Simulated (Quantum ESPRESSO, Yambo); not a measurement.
An input for Yambo 5.3.0 (Mg2Ge (Fm-3m)):

```
HF_and_locXC
gw0
dyson
ppa
em1d
rim_cut
RandQpts= 1000000
RandGvec= 1 RL
EXXRLvcs= 116 Ry
VXCRLvcs= 464 Ry
Chimod= "HARTREE"
% BndsRnXp
 1 | 89 |
%
NGsBlkXp= 8.5 Ry
% LongDrXp
 1 | 1 | 1 |
%
% GbndRnge
 1 | 89 |
%
DysSolver= "n"
ExtendOut
PPAPntXp= 27.21138 eV
% QPkrange
 1 | 8 | 18 | 26 |
%
```

The database entry behind the starting cell differs from later determinations by our own check (0.1 to 0.3 % short, probably kX units), so it need not match the best structure at ambient conditions.

```sh
OMP_NUM_THREADS=1 mpirun -n 4 yambo -F gw1.in -J gw1 -C gw1 > gw1.log
```

The stored states that it reads are on a 4×4×4 mesh. It takes space group Fm-3m (No. 225, cubic). The conventional cell has a = 6.378 Å, b = 6.378 Å, c = 6.378 Å, α = 90.00°, β = 90.00°, γ = 90.00°. Mg has 4 Ge at 2.76 Å nearest. Nearest to Ge lie 8 Mg at 2.76 Å. Farther neighbours are not listed.

Question: How long will it take on 4 MPI ranks of Arm Neoverse V1, shared host, and how much memory?

It took 6.1 min; on shared hardware allow 3 min to 12 min. Peak host memory was 3.2 GiB.

The screening grows as filled bands × empty bands × pairs of k points, times the square of the screening basis for the matrix.

[Paths, hosts, dates, memory and timing lines, banners, echoed tables and standing remarks are left out of the program output.]

[Logs are printed without paths, hosts, clocks, repeated set-up lines and the standing remarks that a program may print on its own settings, such as how far it seeks lower states.]

[Runs of the session that timed out or met a known fault of the program may be left out.]

[Hosts, paths, dates, database ids (printed as entryN), source tags and the programs' standing remarks are cut or masked in the printed files.]

[This study's Quantum ESPRESSO runs used version 7.5.]
